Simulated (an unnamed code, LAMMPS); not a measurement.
**Glassy 63SiO2-14B2O3-11Na2O-11CaO (mol %) (111 atoms): a short ab initio trajectory**

How do the atoms of glassy 63SiO2-14B2O3-11Na2O-11CaO (mol %) (111 atoms) move, and what local order do they keep?

Calculated with the unnamed code; Kohn-Sham DFT, PBE, PAW (set soft_2), plane waves.

This is a report of a sequence of runs, with most program output left out.

### 1. The starting structure

The cell holds 111 atoms: 22 Si, 10 B, 8 Na, 4 Ca and 67 O. Its edges and angles: a = 11.337 Å, b = 11.337 Å, c = 11.337 Å, α = 90.0°, β = 90.0°, γ = 90.0°. 111 atoms (22 Si, 10 B, 8 Na, 4 Ca, 67 O) placed at random at 2.33 g/cm³, melted at 3000 K for 20 ps at fixed volume with the Buckingham and Coulomb pair potential of Guillot and Sator (Geochim. Cosmochim. Acta 71, 1249 (2007)) with the boron terms of Wang et al. (J. Non-Cryst. Solids 498, 294 (2018)). Quenched from 3000 K to 300 K at 10 K/ps and fixed volume, held 10 ps at zero pressure.

What the set-up can't give: The quench rate of 10 K/ps far exceeds what a furnace or splat quench reaches, so expect more defects and frozen-in strain than in a real sample. The starting topology of bonds comes from the classical model, and needn't be the one that DFT or experiment would give. Only the Γ point is sampled, in a cell whose shortest periodic width is 11 Å.

### 2. The classical run that made the cell

A classical potential makes the cell.

This step: classical MD, Buckingham and Coulomb pair potential of Guillot and Sator (Geochim. Cosmochim. Acta 71, 1249 (2007)) with the boron terms of Wang et al. (J. Non-Cryst. Solids 498, 294 (2018)) (LAMMPS 22 Jul 2025 - Update 4).

File in.lmp:

```
# melt-quench of Si22B10Na8Ca4O67
units metal
atom_style charge
boundary p p p
region box block 0 11.5178 0 11.5178 0 11.5178
create_box 5 box
mass 1 28.0850   # Si
mass 2 10.8100   # B
mass 3 22.9898   # Na
mass 4 40.0780   # Ca
mass 5 15.9990   # O
create_atoms 1 random 22 97816 NULL overlap 1.5 maxtry 2000
create_atoms 2 random 10 97823 NULL overlap 1.5 maxtry 2000
create_atoms 3 random 8 97830 NULL overlap 1.5 maxtry 2000
create_atoms 4 random 4 97837 NULL overlap 1.5 maxtry 2000
create_atoms 5 random 67 97844 NULL overlap 1.5 maxtry 2000
pair_style buck/coul/long 9.0
pair_coeff * * 0.0 1.0 0.0
pair_coeff 1 5 50306.10 0.161 46.2978   # Si-O
pair_coeff 2 5 206941.81 0.124 35.0018   # B-O
pair_coeff 3 5 120303.80 0.17 0   # Na-O
pair_coeff 4 5 155667.70 0.178 42.2597   # Ca-O
pair_coeff 5 5 9022.79 0.265 85.0921   # O-O
pair_coeff 2 2 484.40 0.35 0.0   # B-B
pair_coeff 1 2 337.70 0.29 0.0   # Si-B
set type 1 charge 1.89
set type 2 charge 1.4175
set type 3 charge 0.4725
set type 4 charge 0.945
set type 5 charge -0.945
kspace_style pppm 1.0e-4
neigh_modify delay 0 every 1 check yes
thermo_style custom step time temp pe press density
thermo_modify norm yes
# [... 17 lines left out ...]
fix md all nvt temp 3000 300 0.1
run 270000 post no
unfix md
thermo 3333
fix md all npt temp 300 300 0.1 iso 0 0 1
run 10000 post no
unfix md
write_dump all custom glass.dump id type xs ys zs modify sort id
```

Started as:

```
> lmp -in in.lmp -log none -nocite
```

### 3. Single point at the start

A single point comes first, to see the forces before anything moves.

File input.yaml:

```yaml
crystal:
  lattice:
    - [11.33655, 0.0, 0.0]
    - [0.0, 11.33655, 0.0]
    - [0.0, 0.0, 11.33655]
  atoms:
    - { symbol: Si, position: [0.13621, 0.50333, 0.16876] }
    - { symbol: Si, position: [0.53538, 0.81506, 0.81466] }
    - { symbol: Si, position: [0.57396, 0.46217, 0.41303] }
    - { symbol: Si, position: [0.62993, 0.05468, 0.92533] }
    - { symbol: Si, position: [0.0231, 0.51784, 0.75474] }
    - { symbol: Si, position: [0.84987, 0.13639, 0.23712] }
    - { symbol: Si, position: [0.27922, 0.23536, 0.94032] }
    - { symbol: Si, position: [0.7308, 0.69895, 0.40759] }
    - { symbol: Si, position: [0.03491, 0.15644, 0.90245] }
    - { symbol: Si, position: [0.89866, 0.08557, 0.6729] }
    - { symbol: Si, position: [0.44799, 0.29673, 0.58401] }
    - { symbol: Si, position: [0.54431, 0.31365, 0.19541] }
    - { symbol: Si, position: [0.87223, 0.45841, 0.95325] }
    - { symbol: Si, position: [0.94822, 0.70492, 0.24749] }
    - { symbol: Si, position: [0.3098, 0.56783, 0.38134] }
    - { symbol: Si, position: [0.18512, 0.87698, 0.06587] }
    - { symbol: Si, position: [0.26682, 0.50441, 0.62767] }
    - { symbol: Si, position: [0.38312, 0.75034, 0.21824] }
    - { symbol: Si, position: [0.6083, 0.41293, 0.93655] }
    - { symbol: Si, position: [0.10917, 0.10903, 0.47793] }
    - { symbol: Si, position: [0.47208, 0.63011, 0.00922] }
    - { symbol: Si, position: [0.89009, 0.94999, 0.88981] }
    - { symbol: B, position: [0.12716, 0.73659, 0.86716] }
    - { symbol: B, position: [0.50488, 0.23802, 0.81909] }
    - { symbol: B, position: [0.35108, 0.09469, 0.46727] }
    - { symbol: B, position: [0.98976, 0.31621, 0.12033] }
    - { symbol: B, position: [0.86892, 0.71744, 0.00619] }
    - { symbol: B, position: [0.58791, 0.87393, 0.26912] }
    - { symbol: B, position: [0.6267, 0.09035, 0.16755] }
    - { symbol: B, position: [0.25866, 0.49495, 0.96444] }
    - { symbol: B, position: [0.03801, 0.95904, 0.25824] }
    - { symbol: B, position: [0.32623, 0.73316, 0.73804] }
    - { symbol: Na, position: [0.86406, 0.73445, 0.72501] }
    - { symbol: Na, position: [0.25506, 0.88928, 0.42169] }
    - { symbol: Na, position: [0.66789, 0.56347, 0.67426] }
    - { symbol: Na, position: [0.99424, 0.46506, 0.46493] }
    - { symbol: Na, position: [0.89642, 0.93712, 0.44488] }
    - { symbol: Na, position: [0.77085, 0.3196, 0.70451] }
    - { symbol: Na, position: [0.84101, 0.42385, 0.30676] }
    - { symbol: Na, position: [0.66104, 0.91112, 0.6052] }
    - { symbol: Ca, position: [0.37531, 0.03645, 0.15032] }
    - { symbol: Ca, position: [0.60522, 0.13056, 0.4441] }
    - { symbol: Ca, position: [0.35956, 0.02926, 0.7427] }
    - { symbol: Ca, position: [0.23999, 0.25283, 0.27995] }
    - { symbol: O, position: [0.8735, 0.81192, 0.92812] }
    - { symbol: O, position: [0.33145, 0.07151, 0.3418] }
    - { symbol: O, position: [0.55342, 0.17553, 0.22696] }
    - { symbol: O, position: [0.47087, 0.86502, 0.23729] }
    - { symbol: O, position: [0.58833, 0.3405, 0.06018] }
    - { symbol: O, position: [0.88333, 0.7402, 0.12297] }
    - { symbol: O, position: [0.57889, 0.55126, 0.96983] }
    - { symbol: O, position: [0.27485, 0.95721, 0.98526] }
    - { symbol: O, position: [0.41198, 0.35846, 0.21142] }
    - { symbol: O, position: [0.01802, 0.24536, 0.01445] }
    - { symbol: O, position: [0.61774, 0.3923, 0.29413] }
    - { symbol: O, position: [0.00895, 0.08128, 0.57914] }
    - { symbol: O, position: [0.43967, 0.51282, 0.41042] }
    - { symbol: O, position: [0.91566, 0.41903, 0.08743] }
    - { symbol: O, position: [0.90202, 0.95796, 0.74256] }
    - { symbol: O, position: [0.78189, 0.77358, 0.51871] }
    - { symbol: O, position: [0.74164, 0.14055, 0.14633] }
    - { symbol: O, position: [0.563, 0.36901, 0.52559] }
    - { symbol: O, position: [0.32844, 0.62132, 0.69091] }
    - { symbol: O, position: [0.6662, 0.57128, 0.44017] }
    - { symbol: O, position: [0.85755, 0.60344, 0.96239] }
    - { symbol: O, position: [0.22531, 0.55489, 0.49668] }
    - { symbol: O, position: [0.11583, 0.95628, 0.15804] }
    - { symbol: O, position: [0.0988, 0.36767, 0.17561] }
    - { symbol: O, position: [0.05445, 0.64785, 0.82153] }
    - { symbol: O, position: [0.56808, 0.95478, 0.83429] }
    - { symbol: O, position: [0.39615, 0.21704, 0.47653] }
    - { symbol: O, position: [0.24128, 0.08273, 0.53142] }
    - { symbol: O, position: [0.17531, 0.17297, 0.8582] }
    - { symbol: O, position: [0.79817, 0.15181, 0.37052] }
    - { symbol: O, position: [0.11411, 0.79129, 0.97539] }
    - { symbol: O, position: [0.08527, 0.01412, 0.36894] }
    - { symbol: O, position: [0.40586, 0.19007, 0.88155] }
    - { symbol: O, position: [0.00639, 0.01918, 0.93467] }
    [... 27 atom lines left out ...]
    - { symbol: O, position: [0.25515, 0.3776, 0.93046] }
    - { symbol: O, position: [0.14048, 0.46564, 0.69126] }
    - { symbol: O, position: [0.43863, 0.02079, 0.5201] }
    - { symbol: O, position: [0.221, 0.76822, 0.79554] }
    - { symbol: O, position: [0.16414, 0.53702, 0.03089] }
    - { symbol: O, position: [0.41589, 0.81358, 0.73682] }
kpoints:
  mp_grid: { grid: [1, 1, 1] }
hamiltonian:
  xc: pbe
scf:
  occupations: { method: fermi_dirac, width: 0.025 }
output:
  forces: true
```

Started as:

```
> dft run input.yaml --threads 4 --pin off --max-ram 8192MiB --backend cpu --events-out ev --progress --plain --runs-dir out
```

Elapsed: 17 s, on 4 threads of Arm Neoverse V1, shared host; peak memory 2 GiB; 66 s of CPU time.

Read from the output:

```
free energy            : -72834.2858 eV
free energy per atom   : -656.1647 eV/atom
SCF cycles             : 10
r.m.s. force component : 1.045 eV/Å
longest force          : 4.403 eV/Å
Fermi energy           : 5.691 eV
```

The r.m.s. force component of 1.0 eV/Å sets the starting point.

Length of the force by element:

```
element  coordination  atoms  mean length of the force (eV/Å)  spread  least  most
      B           all     10                             1.85   0.784  0.923  3.54
     Ca           all      4                             1.01   0.294  0.509  1.26
     Na           all      8                            0.815   0.440  0.362  1.65
      O           all     67                             1.36   0.642  0.292  2.88
     Si           all     22                             2.47    1.08  0.527  4.40
```

### 4. Dynamics started at 300 K

A Nosé–Hoover thermostat steers the temperature while disturbing the dynamics little. The time step is 1.0 fs.

input.yaml, as its differences from that of step 3:

```diff
@@ -15 +15,8 @@
   forces: true
+md:
+  timestep: 1.0
+  n_steps: 214
+  ensemble: nvt_nose_hoover
+  temperature: 300
+  initial_velocities: maxwell_boltzmann
+  seed: 9694
```

Elapsed: 36 min, on 4 threads; peak memory 2.2 GiB.

The program notes that it switched symmetry off.

The trajectory, sampled:

```
time (fs)  T (K)  potential (meV/atom)  conserved (meV/atom)
      0.0    300                   0.0                  0.00
     14.0    418                 -15.4                 -0.05
     29.0    361                  -8.8                 -0.03
     43.0    454                 -22.2                 -0.07
     57.0    461                 -25.5                 -0.08
     71.0    417                 -22.5                 -0.05
     86.0    398                 -22.9                 -0.06
    100.0    427                 -28.7                 -0.07
    114.0    371                 -23.4                 -0.05
    128.0    403                 -29.2                 -0.07
    143.0    409                 -32.2                 -0.06
    157.0    379                 -30.9                 -0.06
    171.0    361                 -30.6                 -0.08
    185.0    376                 -34.8                 -0.10
    200.0    366                 -35.8                 -0.10
    214.0    293                 -28.0                 -0.06
```

Mean square displacement from the first frame to the last: Si 0.11 Å², B 0.19 Å², Na 0.82 Å², Ca 0.059 Å², O 0.22 Å².

Table of mean square displacement by time lag:

```
time lag (fs)   B (Å²)  Ca (Å²)  Na (Å²)   O (Å²)  Si (Å²)
          1.0   8.4e-5   1.8e-5   7.0e-5   5.7e-5   3.5e-5
          5.0  0.00198   4.4e-4  0.00175  0.00140   8.6e-4
          9.0  0.00567  0.00143  0.00572  0.00430  0.00259
         18.0   0.0143  0.00554   0.0229   0.0141  0.00793
         23.0   0.0175  0.00879   0.0373   0.0201   0.0107
         27.0   0.0198   0.0118   0.0511   0.0250   0.0126
         31.0   0.0221   0.0151   0.0669   0.0299   0.0143
         36.0   0.0249   0.0195   0.0891   0.0362   0.0164
         45.0   0.0291   0.0279    0.135   0.0473   0.0205
         49.0   0.0314   0.0316    0.158   0.0520   0.0225
         54.0   0.0356   0.0362    0.187   0.0575   0.0252
         58.0   0.0400   0.0398    0.212   0.0619   0.0274
         62.0   0.0445   0.0432    0.236   0.0663   0.0297
         71.0   0.0532   0.0502    0.293   0.0767   0.0351
         76.0   0.0577   0.0535    0.324   0.0827   0.0382
         80.0   0.0616   0.0559    0.349   0.0876   0.0405
         84.0   0.0655   0.0580    0.373   0.0926   0.0429
         89.0   0.0701   0.0602    0.401   0.0988   0.0459
         98.0   0.0774   0.0630    0.449    0.110   0.0518
        102.0   0.0811   0.0638    0.469    0.115   0.0547
        107.0   0.0863   0.0644    0.492    0.122   0.0584
```

Over the second half of 214 fs the temperature averages 375 K with swings of 35 K r.m.s. The conserved energy stays within 0.10 meV/atom, peak to peak. From first frame to last Na has the largest mean square displacement, 0.82 Å² at the end; the farthest move is 1.58 Å. The mean temperature of 375 K lies well off the 300 K of the input, so the thermostat hasn't yet brought the run to equilibrium. The run spans 0.21 ps, too short for its means to be equilibrium values.

### 5. Distances and neighbours late in the run

The g(r) is a mean over the second half; what follows it is taken at the last frame.

Bonds before and after, by the cutoffs listed below:

```
pair  bonds before  bonds after  mean before (Å)  mean after (Å)  spread before (Å)  spread after (Å)
O-Si            88           88            1.637           1.648              0.028             0.057
 O-B            35           34            1.435           1.437              0.053             0.072
```

Density 2.44 g/cm³, 13.13 Å³ an atom.

Mean of 13 frames. Pair distribution functions g(r), in bins of 0.2 Å:

```
r (Å)  total   O-O   O-Si    O-B  O-Na  O-Ca  Si-Si
 1.20   0.02  0.00   0.00   0.16  0.00  0.00   0.00
 1.40   1.29  0.00   0.00  11.80  0.00  0.00   0.00
 1.60   3.02  0.00  11.50   2.46  0.00  0.00   0.00
 1.80   0.32  0.00   1.34   0.00  0.00  0.00   0.00
 2.00   0.02  0.00   0.00   0.00  0.19  0.00   0.00
 2.20   0.32  0.15   0.00   0.03  1.99  1.97   0.00
 2.40   0.99  1.71   0.00   0.02  2.42  3.33   0.00
 2.60   1.44  3.11   0.01   0.07  1.26  2.71   0.03
 2.80   1.29  2.16   0.21   0.20  0.93  0.62   1.27
 3.00   0.72  0.59   0.34   0.41  0.57  0.61   2.73
 3.20   0.72  0.47   0.54   0.94  0.61  0.86   2.30
 3.40   0.88  0.72   0.97   1.42  0.59  0.72   0.13
 3.60   1.08  0.73   1.28   2.06  0.73  0.87   0.00
 3.80   1.04  0.69   1.55   1.54  0.87  0.72   0.25
 4.00   1.10  0.73   1.77   1.62  1.02  0.61   0.65
 4.20   1.10  0.97   1.53   0.82  1.26  1.08   1.25
 4.40   0.96  0.95   0.82   0.79  1.34  1.48   1.08
 4.60   1.06  1.23   0.67   0.92  1.12  1.62   1.02
 4.80   1.08  1.41   0.71   0.91  1.02  1.14   1.15
 5.00   1.06  1.32   0.80   0.82  1.04  1.38   1.08
 5.20   0.93  1.04   0.80   0.97  0.86  0.81   1.22
 5.40   0.95  0.95   1.05   0.95  0.67  0.78   1.47
 5.60   0.97  0.92   1.06   0.99  0.77  0.61   1.01
```

Bonds by pair of elements; cutoffs follow the first minimum of g(r), held within bounds set by covalent radii, and pairs that aren't listed don't count as bonded:

```
pair A-B  cutoff (Å)  bonds  mean length (Å)  spread (Å)  shortest (Å)  B about A  A about B
    O-Si        2.12     88             1.65       0.057          1.53       1.31          4
     O-B        1.83     34             1.44       0.072          1.34      0.507        3.4
    O-Na        3.08     43             2.55       0.277          2.11      0.642       5.38
    O-Ca        2.88     24             2.48       0.174          2.22      0.358          6
```

The cutoffs for O-Na and O-Ca fall short of the minimum of g(r), so counts run low and odd coordinations can be artefacts.

How many atoms have how many bonded neighbours:

```
element  mean   2   3   4  6  7
      B   3.4   0   6   4  0  0
     Ca     6   0   0   0  4  0
     Na  5.38   0   1   2  3  2
      O  2.82  26  27  14  0  0
     Si     4   0   0  22  0  0
```

Bond angles, per cent of each kind in bins of 5°:

```
angle (°)  O-Si-O  O-Na-O  O-Ca-O  Na-O-Si  O-B-O
    45–50     0.0     2.0     0.0      0.0    0.0
    50–55     0.0     2.0     1.7      0.0    0.0
    55–60     0.0    10.8     5.0      0.0    0.0
    60–65     0.0     4.9     3.3      0.0    0.0
    65–70     0.0     5.9     3.3      0.0    0.0
    70–75     0.0     3.9     3.3      1.8    0.0
    75–80     0.0     3.9    15.0      3.6    0.0
    80–85     0.0     4.9     5.0      9.1    0.0
    85–90     0.0     2.0    10.0      9.1    0.0
    90–95     2.3     2.0     6.7      9.1    0.0
   95–100     4.5     7.8     5.0      5.5    4.8
  100–105    22.7     5.9     0.0      7.3    9.5
  105–110    18.9     6.9     5.0     12.7   21.4
  110–115    31.1     6.9     1.7     10.9   16.7
  115–120    15.9     1.0     1.7      5.5   28.6
  120–125     3.8     2.9     6.7      3.6   14.3
  125–130     0.8     6.9     1.7     10.9    2.4
  130–135     0.0     6.9     3.3      3.6    2.4
  135–140     0.0     3.9     8.3      3.6    0.0
  140–145     0.0     2.0     5.0      1.8    0.0
  145–150     0.0     0.0     5.0      1.8    0.0
  150–155     0.0     2.9     1.7      0.0    0.0
  155–160     0.0     0.0     1.7      0.0    0.0
  160–165     0.0     2.0     0.0      0.0    0.0
  165–170     0.0     1.0     0.0      0.0    0.0
  170–175     0.0     1.0     0.0      0.0    0.0
```

Bond angles (no mean is given where the spread exceeds 20°):

```
  angle  count  mean (°)  spread (°)
 O-Si-O    132       109         6.8
 O-Na-O    102         -           -
 O-Ca-O     60         -           -
Na-O-Si     55       107        18.4
  O-B-O     42       114         7.7
```

Oxygen atoms by the number of network formers (Si, P, Ge, B, Al, As, Ga) bound to them:

```
network formers bound to O  O atoms  per cent
                         0        0         0
                         1       12      17.9
                         2       55      82.1
```

Network units: each former by its oxygen neighbours and how many of them bridge to another former:

```
former  O neighbours  bridging O  atoms
    Si             4           3     10
    Si             4           4     12
     B             3           1      1
     B             3           3      5
     B             4           4      4
```

Bond length by coordination (bonds to H left out):

```
element  coordination  atoms  mean bond length (Å)
      B             3      6                  1.39
      B             4      4                  1.49
     Na             3      1                  2.65
     Na             4      2                  2.42
     Na             6      3                  2.56
     Na             7      2                  2.57
      O             2     26                  1.61
      O             3     27                  1.95
      O             4     14                  2.17
```

Rings of the network by King's shortest-path rule, up to 12 atoms, one path for each pair of neighbours; H, halogens, alkali and alkaline-earth atoms are left out, and the last column divides by all other atoms, bonded or not:

```
ring size (atoms)  rings  per network atom
                6      1              0.01
                8      2              0.02
               10      6             0.061
               12      7             0.071
```

For some of the pairs, g(r) has its first main peak near 2.7 Å (O-O), 1.6 Å (O-Si), 1.4 Å (O-B), 2.3 Å (O-Na), 2.4 Å (O-Ca) and 3.1 Å (Si-Si). The O-Si-O angle averages 109° with a spread of 7°. 82 % of the oxygens bridge two formers (Si and B) and 18 % are non-bridging. The commonest Si unit has 4 oxygens, 4 of them shared with other formers (12 of 22 atoms). Rings of 12 atoms are the most common (44 % of those counted); sizes run from 6 to 12, where the search stops.

[end of part 1 of 2]

[Logs are printed without paths, hosts, clocks, repeated set-up lines and the standing remarks that a program may print on its own settings, such as how far it seeks lower states.]

[Hosts, paths, dates, database ids (printed as entryN), source tags and the programs' standing remarks are cut or masked in the printed files.]
